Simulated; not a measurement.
# InP (F-43m): modes against biaxial strain in the (001) plane, part 3 of 3

Aim: how do the optical modes of InP (F-43m) shift and split under this strain?

DFT PBE, scalar-relativistic, plane waves, PAW; PAW set soft_1.

So far, mean high-frequency dielectric constant: step 5 (zone-centre response at rest) 11.9.

The database entry behind the starting cell differs from later determinations by our own check (0.1 to 0.3 % short, probably kX units), so it need not match the best structure at ambient conditions.

In doubt: the program warns that the response may not be converged on this k-mesh (step 9), which bears on the force constants and all frequencies.

### Step 9. Modes of this member: biaxial strain of -4 % in the (001) plane

The zone-centre modes follow for biaxial strain of -4 % in the (001) plane, with the response to a field.

Contents of input.yaml:

```yaml
crystal:
  lattice:
    - [0.0, 2.8606654491, 3.1029044163]
    - [2.8606654491, 0.0, 3.1029044163]
    - [2.8606654491, 2.8606654491, 0.0]
  atoms:
    - { symbol: P, position: [0.75, 0.75, 0.75] }
    - { symbol: In, position: [0.0, 0.0, 0.0] }
kpoints:
  mp_grid: { grid: [20, 20, 20] }
hamiltonian:
  xc: pbe
  pseudopotentials: { kind: paw, paw: { folder: soft_1 } }
scf:
  occupations: { method: fixed }
output:
  eigenvalues: true
phonons:
  method: dfpt
  dielectric: true
  rigid_motions: translations
```

Command:

```
dft run input.yaml --threads 4 --pin off --max-ram 10240MiB --backend cpu --events-out ev --progress --plain --runs-dir out
```

Numbers of over 12 decimals in the logs are rounded to 6 here.

The program printed:

```text
[...]
Crystal: 2 atoms, lattice volume = 50.785 Å³
Basis set: ecut = 420 eV, 975 PW (Γ), exchange–correlation on 60×60×60 points (8 copies of the dense FFT grid, shifted against one another)
Bands: 13, of which v1, the nominal top of the filled ones, is band 9 counted from 1 (8 counted from 0)
Symmetry: 8 space group operations
k-points: 4004 of 8000 (irreducible under 1 space group operation, time reversal used)
[...]
optical modes at Γ + LO–TO along q̂ = [1.0000, 0.0000, 0.0000]:
      ω (cm⁻¹)  modes    IR ((D/Å)²/amu)
[...]
optical modes at Γ + LO–TO along q̂ = [0.0000, 1.0000, 0.0000]:
      ω (cm⁻¹)  modes    IR ((D/Å)²/amu)
[...]
304.88      1             7.2878
        327.59      1             5.7223
  optical modes at Γ + LO–TO along q̂ = [0.0000, 0.0000, 1.0000]:
      ω (cm⁻¹)  modes    IR ((D/Å)²/amu)
        293.63      2            11.4445
        345.62      1             7.2878
[key lines of the parts left out:]
SCF converged after 8 iterations
Free energy (F): -6354.028431 eV
Fermi energy:    7.056220 eV
```

Wall time 12 min (4 threads of Arm Neoverse V1, shared host); peak memory 8 GiB; 44 min of CPU time.

This step gave:

```yaml
sum_rule_residual_before_enforcement: 1.47e-4 eV/Å²
miss_of_the_charge_sum_rule: 0.003018 e
estimated_error_of_the_dielectric_tensor: 0.03567
estimated_error_of_the_born_charges: 0.01642 e
highest_optical_mode_at_the_zone_centre_no_lo_to_term: 304.9 cm⁻¹
lowest_optical_zone_centre_mode: 293.6 cm⁻¹
mean_high_frequency_dielectric_constant: 11.44
largest_born_charge_third_of_the_trace: -2.565 e
mean_static_dielectric_constant: 14.40
top_of_the_zone_centre_spectrum_with_the_field: 345.6 cm⁻¹
```

Without the LO-TO term. Patterns of degenerate modes are one choice out of their space. Modes at Γ, with each element's share of the kinetic energy:

| mode | frequency (cm⁻¹) | symmetry | P % | In % |
| --- | --- | --- | --- | --- |
| 1 | 0.0 | acoustic | 21 | 79 |
| 2 | 0.0 | acoustic | 21 | 79 |
| 3 | 0.0 | acoustic | 21 | 79 |
| 4 | 293.6 | E | 79 | 21 |
| 5 | 293.6 | E | 79 | 21 |
| 6 | 304.9 | B2 | 79 | 21 |

Transverse modes. Lines of the infrared spectrum (strongest = 100):

| position (cm⁻¹) | label | relative intensity |
| --- | --- | --- |
| 294 | E | 100 |
| 305 | B2 | 64 |

Without the LO-TO term the lowest optical mode is real, 294 cm⁻¹, and the highest lies at 304.9 cm⁻¹.

The log warns of the k mesh: “the force constants stand on the 20×20×20 k-mesh, whose period is 10.23 times the interband length at k = (0.0000, 0.0000, 0.0000), direct gap 0.485 eV, under 14: take them and everything formed from them as unconverged”. So the frequencies of this run count as unconverged too.

### Step 10. All members side by side

The members are set side by side, also those not shown above.

Stress is positive in compression; energies are extrapolated to zero smearing, and E0 is that at rest; the axis is the normal of the plane; members with a gap under 0.05 eV are left out; the edges not held and the atoms are relaxed in each cell. State of the crystal along the series:

| strain (%) | in-plane stress (GPa) | free strain along [001] (%) | E - E0 (meV/atom) | gap on mesh (eV) | ε∞ along the axis | ε∞ across the axis, mean | ε0 along the axis | ε0 across the axis, mean | largest Born charge in size, a third of the trace (e) | top mode with the field, highest of q along x, y and z (cm⁻¹) |
| --- | --- | --- | --- | --- | --- | --- | --- | --- | --- | --- |
| -4 | 3.823 | 4.129 | 24.27 | 0.4854 | 11.55 | 11.39 | 14.84 | 14.18 | 2.565 | 345.6 |
| -3 | 2.781 | 3.114 | 13.38 | 0.4821 | 11.52 | 11.45 | 14.79 | 14.31 | 2.571 | 339.3 |
| -2 | 1.799 | 2.089 | 5.832 | 0.473 | 11.55 | 11.55 | 14.8 | 14.51 | 2.58 | 333 |
| -1 | 0.8741 | 1.053 | 1.433 | 0.459 | 11.66 | 11.69 | 14.89 | 14.76 | 2.592 | 326.6 |
| 0 | 0.006789 | 0 | 0 | 0.4409 | 11.88 | 11.88 | 15.08 | 15.08 | 2.604 | 320.1 |
| 1 | -0.813 | -1.057 | 1.353 | 0.3286 | 12.26 | 12.12 | 15.44 | 15.47 | 2.621 | 317.6 |
| 2 | -1.584 | -2.128 | 5.321 | 0.2193 | 12.96 | 12.43 | 16.12 | 15.95 | 2.639 | 314.8 |
| 3 | -2.304 | -3.222 | 11.73 | 0.1133 | - | - | - | - | - | - |

Without the LO-TO term; optical modes are counted from below at rest and tracked from member to member by their patterns, and modes that stay within 0.3 cm⁻¹ of each other stand once; labels, where given, are those at rest; members with a gap under 0.05 eV are left out; the edges not held and the atoms are relaxed in each cell. Optical modes along the series:

| strain (%) | optical mode 1 T2, singlet (cm⁻¹) | optical mode 2 T2, doublet (cm⁻¹) |
| --- | --- | --- |
| -4 | 304.9 | 293.6 |
| -3 | 299.5 | 291.6 |
| -2 | 294.2 | 289.4 |
| -1 | 289.1 | 286.9 |
| 0 | 284.1 | 284.1 |
| 1 | 279.3 | 281.1 |
| 2 | 274.6 | 277.8 |
| 3 | 270 | 274.3 |

Value and slope at zero strain of a cubic (a lower polynomial where under five rows exist) through the rows within 2 % of rest. Slopes at rest:

| mode | frequency (cm⁻¹) | shift per percent of strain (cm⁻¹) | shift per GPa of compressive stress (cm⁻¹) |
| --- | --- | --- | --- |
| optical mode 1 T2, singlet | 284.1 | -4.9 | 5.81 |
| optical mode 2 T2, doublet | 284.1 | -2.89 | 3.43 |

### Step 11. Outcome

| Quantity | Value |
| --- | --- |
| members | 8 |
| highest optical mode at the zone centre (no LO-TO term), at rest | 284.1 cm⁻¹ |
| biaxial modulus in the (001) plane | 84.3 GPa |
| optical mode 1 T2, singlet, shift per percent | -4.90 cm⁻¹ |
| optical mode 2 T2, doublet, shift per percent | -2.89 cm⁻¹ |

The stress changes by 0.84 GPa for each percent, a biaxial modulus of 84 GPa in the (001) plane. For each percent the free edge responds with -1.06 %. The strain lowers the symmetry: the level at 284.1 cm⁻¹ splits, into 304.9 and 293.6 cm⁻¹ at -4 %. The fastest shift in the table of slopes is -4.9 cm⁻¹ for each percent (optical mode 1 T2, singlet), or 5.8 cm⁻¹ for each GPa of compressive stress. For small strain, the measured shift of a line that Raman or infrared light can see, divided by its slope, estimates the stress, if the state of stress is of this kind. For infrared-active modes these slopes hold for the transverse lines; longitudinal ones carry the field and shift otherwise. The gap on the mesh falls to 0.11 eV within the series; members under 0.15 eV ran without the field response. At strain (%) 4 the gap on the mesh is under 0.05 eV, where mesh and smearing no longer suit, so this member is left out. With the field response the log warns that the k mesh is coarse for the force constants too, so the frequencies are to be taken as unconverged. These are harmonic frequencies at zero temperature: anharmonic shifts, linewidths and thermal expansion are left out. Only the zone centre was solved, so an instability at another wavevector cannot show here.

[Logs are printed without paths, hosts, clocks, repeated set-up lines and the standing remarks that a program may print on its own settings, such as how far it seeks lower states.]

[Hosts, paths, dates, database ids (printed as entryN), source tags and the programs' standing remarks are cut or masked in the printed files.]
